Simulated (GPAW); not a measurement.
# The O K excitation threshold of Li2O (Fm-3m) under uniform strain

For each volume the threshold was computed as E(hole) − E(ground) plus the lowest empty eigenvalue of the hole cell (GPAW, PBE, 18-atom cell, total energies on 3×3×3 k points, the eigenvalue on 4×4×4, hole spin-paired). The values are raw, 9 eV above the value with the free atom's term for the hole's spin taken off; only their change is used. The threshold is the spectrum's zero, where absorption may be weak, not the visible edge.

| volume | ln(V/V₀) | threshold (eV) |
| --- | --- | --- |
| V × 0.94 | -0.06188 | 540.514 |
| V × 1 | +0.00000 | ? |
| V × 1.03 | +0.02956 | 540.279 |
| V × 1.06 | +0.05827 | 540.084 |

**Question.** Fit a straight line in ln(V/V₀), give its slope, and predict the threshold at V × 1.

The means of the given rows are x̄ = +0.00865 and Ē = 540.292 eV. Σ(x − x̄)(E − Ē) = -0.02625 and Σ(x − x̄)² = 0.007874, so the slope is -3.33 eV, and the line passes the given rows within 0.056 eV. At x = +0.00000 it gives 540.292 + (-3.33) × (-0.00865) = 540.321 eV. The run gives 540.394 eV, a miss of -0.073 eV over a total move of -0.430 eV. The rows bend away from the line, so the slope is only a mean over the range. It stands for the clamped-ion volume deformation potential of the lowest empty level of the hole cell on this mesh (the hole may pull it below the band edge) against the O 1s level, with the hole's relaxation included: the threshold falls by 0.033 eV for 1 % of expansion. The charged cell's image error also scales with the cell's size and isn't taken out.

Wall times in the study that this comes from, which may hold more runs than are used here (GPAW, PBE, Li2O, cutoff 500 eV), all on 2 MPI ranks of Arm Neoverse V2, shared host:

| run | atoms | k-mesh | spectrum's k-mesh | empty bands | core hole | wall time |
| --- | --- | --- | --- | --- | --- | --- |
| SCF | 3 | 9×9×9 | – | – | – | 4 s |
| core-level spectrum | 18 | 3×3×3 | 4×4×4 | 90 | FCH | 2 min |
| core-level spectrum | 18 | 3×3×3 | 4×4×4 | 85 | FCH | 1.8 min |
| core-level spectrum | 18 | 3×3×3 | 4×4×4 | 93 | FCH | 3 min |
| core-level spectrum | 18 | 3×3×3 | 4×4×4 | 96 | FCH | 3.4 min |

[Hosts, paths, dates, database ids (printed as entryN), source tags and the programs' standing remarks are cut or masked in the printed files.]

[Lists of maxima count a maximum above −3 eV only where it reaches 4 % of the highest in the window and stands out from its surroundings by 2 % of it (1.5 % where it reaches 55 %); shoulders and weaker maxima are passed over, and of the rest the first, up to two pre-edge ones and the few strongest are named.]
